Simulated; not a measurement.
**HfRu: the spin part of the Knight shift**

Wanted: spin susceptibility and spin part of the Knight shift of HfRu, from the response to a Zeeman field.

Main program and level: unnamed code; DFT, PBE, plane-wave PAW, default files (PAW set soft_2), collinear spin, scalar-relativistic.

**1. The starting structure**

It takes space group Pm-3m (No. 221, cubic). Conventional cell: a = 3.233 Å, b = 3.233 Å, c = 3.233 Å, α = 90.00°, β = 90.00°, γ = 90.00°. Nearest to Hf lie 8 Ru at 2.80 Å. Nearest to Ru lie 8 Hf at 2.80 Å. Farther neighbours are not listed.

The cell is an entry of the Crystallography Open Database; it need not be the form that is stable at ambient conditions.

**2. The crystal in a Zeeman field**

A field acting on the spins alone polarises the electrons at the Fermi level, and through exchange the cores. The spin density that this leaves at a nucleus gives the contact field (2μ₀/3) μB ρ_s, and its ratio to B is the isotropic contact shift K; the spin-dipolar anisotropy is not included. The field, 200 T, is far above laboratory fields so that the moment stands clear of numerical noise; it splits the spins by 23 meV, against a smearing of 70 meV. The net moment comes from states near the Fermi level, so the mesh must be dense.

input.yaml reads:

```yaml
crystal:
  lattice:
    - [3.233, 0.0, 0.0]
    - [0.0, 3.233, 0.0]
    - [0.0, 0.0, 3.233]
  atoms:
    - { symbol: Hf, position: [0.0, 0.0, 0.0] }
    - { symbol: Ru, position: [0.5, 0.5, 0.5] }
kpoints:
  mp_grid: { grid: [17, 17, 17] }
scf:
  lower_state_search: "off"
  occupations: { method: fermi_dirac, width: 0.07 }
  convergence: { dr2_threshold: 1.0e-10 }
hamiltonian:
  xc: pbe
output:
  efg:
    contact_densities: true
    quadrupole_moments_barn: { Hf: 3.365, Ru: 0.079 }
  forces: false
  dos: { de: 0.02 }
  write_density: true
  write_potential: true
  elf: true
  volumetric_format: npy
magnetization:
  spin_polarized: true
  magnetic_field: 200
```

Launch:

```sh
$ dft run input.yaml --threads 4 --pin off --max-ram 8192MiB --backend cpu --events-out ev --progress --plain --runs-dir out
```

Numbers of over 12 decimals in the logs are rounded to 6 here.

Output:

```text
[a pick of lines, long numbers rounded; other set-up, energy and force rows are left out]
Functional definition: PBE
Basis set: ecut = 420 eV, 691 PW (Γ)
Symmetry: 48 space group operations
k-points: 165 of 4913
SCF iter   1: F=—  HF=-21608.767773 eV  |F-HF|=—  |Δ(HF+E_count)|=         —  Δρ=1.55e-1 (↑1.55e-1 ↓1.55e-1)  dr2=5.77e1  dr2_m=1.41e-5  M=0.010 μB ∫|m|=0.010 μB  β_m=1.00  ethr=3.10e-3  ⟨swp⟩=5.3  Hψ=36557  notcnv=0  defer=2
preconditioner: auto → Kerker (q_TF=auto, 2.829 Å⁻¹)  [metal: Δε(μ)=0.007 eV  Ē_g=18.166 eV  σ=0.070 eV  W_gap=0.02  n_scr=18 (ndim 8)  ℏωp=36.1 eV  f_vac=0.000  D(μ)=0.86/eV (n_scr^D=6)]
SCF iter   2: F=—  HF=-21601.894934 eV  |F-HF|=—  |Δ(HF+E_count)|=    6.87e0  Δρ=4.17e-2 (↑4.17e-2 ↓4.16e-2)  dr2=3.03e0  dr2_m=5.59e-6  M=0.005 μB ∫|m|=0.005 μB  β_m=0.30  ethr=3.10e-3  ⟨swp⟩=2.9  Hψ=22092  notcnv=0  defer=340
SCF iter   3: F=—  HF=-21599.313551 eV  |F-HF|=—  |Δ(HF+E_count)|=    2.58e0  Δρ=5.05e-2 (↑5.05e-2 ↓4.77e-2)  dr2=6.45e-2  dr2_m=7.11e-1  M=2.122 μB ∫|m|=2.122 μB  ethr=3.10e-3  ⟨swp⟩=2.3  Hψ=14236  notcnv=0  defer=422
SCF iter   4: F=—  HF=-21601.128186 eV  |F-HF|=—  |Δ(HF+E_count)|=         —  Δρ=4.38e-2 (↑4.32e-2 ↓4.38e-2)  dr2=8.93e-2  dr2_m=5.23e-1  M=0.187 μB ∫|m|=0.232 μB  β_m=0.30  ethr=1.54e-4  ⟨swp⟩=2.9  Hψ=19281  notcnv=0  defer=335
SCF iter   5: F=—  HF=-21601.341369 eV  |F-HF|=—  |Δ(HF+E_count)|=   2.13e-1  Δρ=3.24e-2 (↑3.16e-2 ↓3.24e-2)  dr2=5.76e-2  dr2_m=2.80e-1  M=0.140 μB ∫|m|=0.183 μB  β_m=0.30  ethr=1.54e-4  ⟨swp⟩=2.2  Hψ=13886  notcnv=0  defer=331
SCF iter   6: F=—  HF=-21601.488215 eV  |F-HF|=—  |Δ(HF+E_count)|=   1.47e-1  Δρ=2.28e-2 (↑2.12e-2 ↓2.28e-2)  dr2=1.11e-2  dr2_m=1.48e-1  M=0.108 μB ∫|m|=0.151 μB  β_m=0.30  ethr=1.37e-4  ⟨swp⟩=2.0  Hψ=17809  notcnv=0  defer=331
SCF iter   7: F=—  HF=-21601.532729 eV  |F-HF|=—  |Δ(HF+E_count)|=   4.45e-2  Δρ=1.75e-2 (↑1.75e-2 ↓1.53e-2)  dr2=5.08e-3  dr2_m=8.22e-2  M=0.078 μB ∫|m|=0.122 μB  β_m=0.30  ethr=2.63e-5  ⟨swp⟩=2.0  Hψ=15713  notcnv=0  defer=331
SCF iter   8: F=—  HF=-21601.555570 eV  |F-HF|=—  |Δ(HF+E_count)|=   2.28e-2  Δρ=1.25e-2 (↑1.25e-2 ↓1.18e-2)  dr2=1.98e-3  dr2_m=4.52e-2  M=0.060 μB ∫|m|=0.102 μB  β_m=0.30  ethr=1.21e-5  ⟨swp⟩=2.0  Hψ=11995  notcnv=0  defer=328
SCF iter   9: F=—  HF=-21601.568549 eV  |F-HF|=—  |Δ(HF+E_count)|=   1.30e-2  Δρ=9.41e-3 (↑9.41e-3 ↓8.78e-3)  dr2=1.26e-3  dr2_m=2.53e-2  M=0.045 μB ∫|m|=0.085 μB  β_m=0.65  ethr=4.70e-6  ⟨swp⟩=1.1  Hψ=9156  notcnv=0  defer=327
SCF iter  10: F=—  HF=-21601.584508 eV  |F-HF|=—  |Δ(HF+E_count)|=   1.60e-2  Δρ=8.59e-4 (↑6.36e-4 ↓8.59e-4)  dr2=1.29e-4  dr2_m=1.45e-4  M=0.006 μB ∫|m|=0.028 μB  β_m=0.78  ethr=3.00e-6  ⟨swp⟩=2.0  Hψ=15982  notcnv=0  defer=326
[...]
SCF iter  12: F=—  HF=-21601.584783 eV  |F-HF|=—  |Δ(HF+E_count)|=   1.07e-6  Δρ=1.86e-4 (↑1.86e-4 ↓1.58e-4)  dr2=4.77e-5  dr2_m=3.59e-7  M=0.006 μB ∫|m|=0.006 μB  β_m=0.64  ethr=1.70e-7  ⟨swp⟩=2.0  Hψ=18141  notcnv=0  defer=123
SCF iter  13: F=—  HF=-21601.584773 eV  |F-HF|=—  |Δ(HF+E_count)|=   9.14e-6  Δρ=4.72e-5 (↑3.96e-5 ↓4.72e-5)  dr2=9.06e-7  dr2_m=2.29e-7  M=0.006 μB ∫|m|=0.006 μB  β_m=0.82  ethr=1.14e-7  ⟨swp⟩=2.3  Hψ=14383  notcnv=0  defer=123
SCF iter  14: F=—  HF=-21601.584771 eV  |F-HF|=—  |Δ(HF+E_count)|=   2.69e-6  Δρ=6.65e-6 (↑5.03e-6 ↓6.65e-6)  dr2=3.26e-8  dr2_m=2.63e-9  M=0.006 μB ∫|m|=0.006 μB  β_m=0.91  ethr=2.16e-9  ⟨swp⟩=2.0  Hψ=15185  notcnv=0  defer=123
SCF iter  15: F=—  HF=-21601.584771 eV  |F-HF|=—  |Δ(HF+E_count)|=   1.69e-8  Δρ=2.19e-6 (↑2.19e-6 ↓1.79e-6)  dr2=3.47e-9  dr2_m=3.34e-10  M=0.006 μB ∫|m|=0.006 μB  β_m=0.96  ethr=7.77e-11  ⟨swp⟩=2.0  Hψ=15198  notcnv=0  defer=123
SCF iter  16: F=—  HF=-21601.584771 eV  |F-HF|=—  |Δ(HF+E_count)|=   3.56e-9  Δρ=2.29e-6 (↑1.61e-6 ↓2.29e-6)  dr2=8.67e-9  dr2_m=5.33e-11  M=0.006 μB ∫|m|=0.006 μB  β_m=0.69  ethr=8.27e-12  ⟨swp⟩=2.3  Hψ=15715  notcnv=0  defer=123  recentre
SCF iter  17: F=—  HF=-21601.584771 eV  |F-HF|=—  |Δ(HF+E_count)|=   4.44e-9  Δρ=5.87e-7 (↑5.50e-7 ↓5.87e-7)  dr2=7.86e-11  dr2_m=7.60e-11  M=0.006 μB ∫|m|=0.006 μB  β_m=0.84  ethr=1.00e-12  ⟨swp⟩=5.5  Hψ=36045  notcnv=0
SCF iter  18: F=-21601.584771 eV  HF=-21601.584771 eV  |F-HF|=4.37e-11  |Δ(HF+E_count)|=  1.82e-10  Δρ=3.15e-7 (↑3.15e-7 ↓7.02e-8)  dr2=5.03e-11  dr2_m=8.25e-12  M=0.006 μB ∫|m|=0.006 μB  β_m=0.92  ethr=1.00e-12  ⟨swp⟩=3.0  Hψ=22561  notcnv=0
SCF iter  19: F=-21601.584771 eV  HF=-21601.584771 eV  |F-HF|=3.64e-12  |Δ(HF+E_count)|=  3.64e-12  Δρ=8.28e-8 (↑1.94e-8 ↓8.28e-8)  dr2=2.58e-12  dr2_m=7.18e-13  M=0.006 μB ∫|m|=0.006 μB  β_m=0.96  ethr=1.00e-12  ⟨swp⟩=1.0  Hψ=19470  notcnv=0
SCF iter  20: F=-21601.584771 eV  HF=-21601.584771 eV  |F-HF|=0.00e0  |Δ(HF+E_count)|=  3.64e-12  Δρ=1.27e-8 (↑1.11e-8 ↓1.27e-8)  dr2=5.05e-15  dr2_m=4.20e-14  M=0.006 μB ∫|m|=0.006 μB  β_m=0.98  ethr=1.00e-12  ⟨swp⟩=1.0  Hψ=19457  notcnv=0
SCF iter  21: F=-21601.584771 eV  HF=-21601.584771 eV  |F-HF|=7.28e-12  |Δ(HF+E_count)|=  7.28e-12  Δρ=2.18e-9 (↑2.18e-9 ↓2.05e-9)  dr2=6.65e-16  dr2_m=1.00e-15  M=0.006 μB ∫|m|=0.006 μB  ethr=1.00e-12  ⟨swp⟩=1.0  Hψ=19457  notcnv=0
SCF converged after 21 iterations
Magnetization: 0.0062 μB (21.0031 up, 20.9969 down)
Absolute magnetization: 0.0062 μB (∫|ρ↑−ρ↓|, with the PAW one-centre terms)
Per-site moments (μB) at R_I (Å): [(0.00176056, 1.154942), (0.0022401, 1.154942)]
Free energy (F): -21601.584771 eV
Fermi energy:    22.779893 eV
--- PAW observables at the nuclei: V_zz in 10²¹ V/m², potentials from the cell's mean, atoms counted from 1 ---
  atom   1  Hf V_zz =    +0.000000   η = 0.0000   by run symmetry: forbidden   C_q = +0.0000 MHz
            electrostatic potential = -14187.243456 V   contact ρ = 7528689.803412 e/Å³   contact ρ_s (e/Å³): all electrons +0.008300, valence +0.008338
  atom   2  Ru V_zz =    +0.000000   η = 0.0000   by run symmetry: forbidden   C_q = +0.0000 MHz
            electrostatic potential = -6803.876328 V   contact ρ = 719489.368602 e/Å³   contact ρ_s (e/Å³): all electrons +0.002994, valence +0.013286
--- Band table (eV; the first three rows and the last of 330) ---
  k-point 0 ↑: bands = ["-49.8408", "-39.1786", "-19.8310", "-19.8310", "-19.8310", "-7.7108", "-7.7108", "-7.7108", "10.8960", "10.8960", "10.8960", "10.9082", "10.9082", "10.9082", "10.9201", "14.9044", "17.8435", "17.8435", "21.1302", "21.1302", "21.1302", "24.8636", "24.8636", "28.4278", "28.4278", "28.4278", "31.1977", "31.1977"]
  k-point 1 ↑: bands = ["-49.8406", "-39.1781", "-19.8336", "-19.8305", "-19.8305", "-7.7247", "-7.7105", "-7.7105", "10.8952", "10.8965", "10.8965", "10.9067", "10.9084", "10.9084", "10.9196", "14.9805", "17.8799", "17.8996", "21.1215", "21.1215", "21.1511", "24.7770", "24.8924", "28.0768", "28.0768", "28.3787", "30.9603", "31.6228"]
  k-point 2 ↑: bands = ["-49.8400", "-39.1768", "-19.8412", "-19.8294", "-19.8294", "-7.7642", "-7.7096", "-7.7096", "10.8927", "10.8975", "10.8975", "10.9025", "10.9092", "10.9092", "10.9180", "15.2049", "17.9879", "18.0609", "21.0980", "21.0980", "21.2120", "24.5282", "24.9685", "27.3601", "27.3601", "28.2378", "30.3579", "32.5601"]
  k-point 164 ↓: bands = ["-49.7997", "-39.1088", "-19.8721", "-19.8719", "-19.8719", "-8.0004", "-8.0004", "-7.9993", "10.9146", "10.9146", "10.9146", "10.9181", "10.9463", "10.9463", "10.9464", "19.7301", "19.8075", "19.8075", "20.9642", "20.9642", "20.9860", "22.9397", "22.9397", "28.9447", "28.9447", "29.8642", "31.4170", "32.6665"]
```

Wall time 12 s (4 threads of Arm Neoverse V1, shared host); peak memory 0.57 GiB.

The moment is 0.00616 μB a cell, a spin susceptibility of 8.61 × 10⁻⁶ emu per mole of atoms. With 7.769 T for 1 e/Å³:

| site | nucleus | contact shift (ppm) | from valence states | rest (mostly cores) |
| --- | --- | --- | --- | --- |
| Hf | 177Hf | 322 | 324 | -1.5 |
| Ru | 99Ru | 116 | 516 | -400 |

The split depends on the files: semicore shells that they treat as valence count in the first part.

**3. Is the response linear?**

The shift is a ratio that holds only while the moment grows in step with the field, so the field is doubled.

input.yaml, as its differences from that of step 2:

```diff
@@ -21,9 +21,4 @@
   forces: false
-  dos: { de: 0.02 }
-  write_density: true
-  write_potential: true
-  elf: true
-  volumetric_format: npy
 magnetization:
   spin_polarized: true
-  magnetic_field: 200
+  magnetic_field: 400
```

Output:

```text
[a pick of lines, long numbers rounded; other set-up, energy and force rows are left out]
[...]
Basis set: ecut = 420 eV, 691 PW (Γ)
Symmetry: 48 space group operations
k-points: 165 of 4913
[...]
SCF converged after 21 iterations
Magnetization: 0.0123 μB (21.0062 up, 20.9938 down)
Absolute magnetization: 0.0124 μB (∫|ρ↑−ρ↓|, with the PAW one-centre terms)
Per-site moments (μB) at R_I (Å): [(0.00350942, 1.154942), (0.00450805, 1.154942)]
Free energy (F): -21601.584878 eV
Fermi energy:    22.779824 eV
[...]
atom   1  Hf V_zz =    -0.000000   η = 0.0000   by run symmetry: forbidden   C_q = -0.0000 MHz
[...]
atom   2  Ru V_zz =    -0.000000   η = 0.0000   by run symmetry: forbidden   C_q = -0.0000 MHz
[...]
```

The job ended after 11 s (4 threads; peak memory 0.59 GiB; 37 s of CPU time).

The moment goes from 0.00616 to 0.0123 μB, a factor of 2.00, and the shift of Hf from 322 to 323 ppm. The response is linear on all sites, to 3 % of the larger of shift and valence part or 3 ppm; the largest move is +0 ppm, on Hf.

**4. Other settings**

Each row names what differs in the settings from the first run, the PAW files staying the same unless named (PBE, default files (PAW set soft_2), mesh 17×17×17, fermi dirac smearing of 0.07 eV, cutoff 420 eV, 200 T). Shifts in ppm; times on 4 threads of Arm Neoverse V1, shared host.

```csv
run,time,χ_s (10⁻⁶ emu/mol),Hf,Ru
first run,12 s,8.61,322,116
fermi dirac 0.025 eV,10 s,8.39,93,14
mesh 12×12×12,5.9 s,8.49,343,-142
PBEsol,10 s,8.59,316,188
LDA,9.7 s,8.84,363,323
```

**5. Results**

```yaml
177hf_contact_shift: 322 ppm
99ru_contact_shift: 116 ppm
spin_susceptibility: 8.61 × 10⁻⁶ emu per mole of atoms
```

In words: The spin part of the Knight shift is 322 ppm on Hf and 116 ppm on Ru in the first run. For its size, with shifts under 60 ppm counted as 60, Ru moves most with the settings. No row of the table has a finer mesh on this cell, so the value may still hold a sampling error; the coarser mesh 12×12×12 differs by -258 ppm on Ru. Narrowing the smearing to 0.025 eV on the same mesh changes the shift of Ru by -102 ppm; a narrower smearing also needs a finer mesh, so this mixes a real change with noise. Another functional changes the shift of Ru by +72 ppm (PBEsol) and +207 ppm (LDA). Over the rows of this table on the first cell the shift spans 93 to 363 ppm on Hf and -142 to 323 ppm on Ru. On Ru the runs differ even in sign. On Ru the cores give a negative part that offsets part of the valence part, as is usual where d states carry the induced moment. 2 further runs of this session (failed, refused or on trial settings) are not shown. The orbital shift is left out; on d- and f-block metals such as Hf and Ru it can be large. Spin-orbit coupling is missing.

[Logs are printed without paths, hosts, clocks, repeated set-up lines and the standing remarks that a program may print on its own settings, such as how far it seeks lower states.]

[Hosts, paths, dates, database ids (printed as entryN), source tags and the programs' standing remarks are cut or masked in the printed files.]
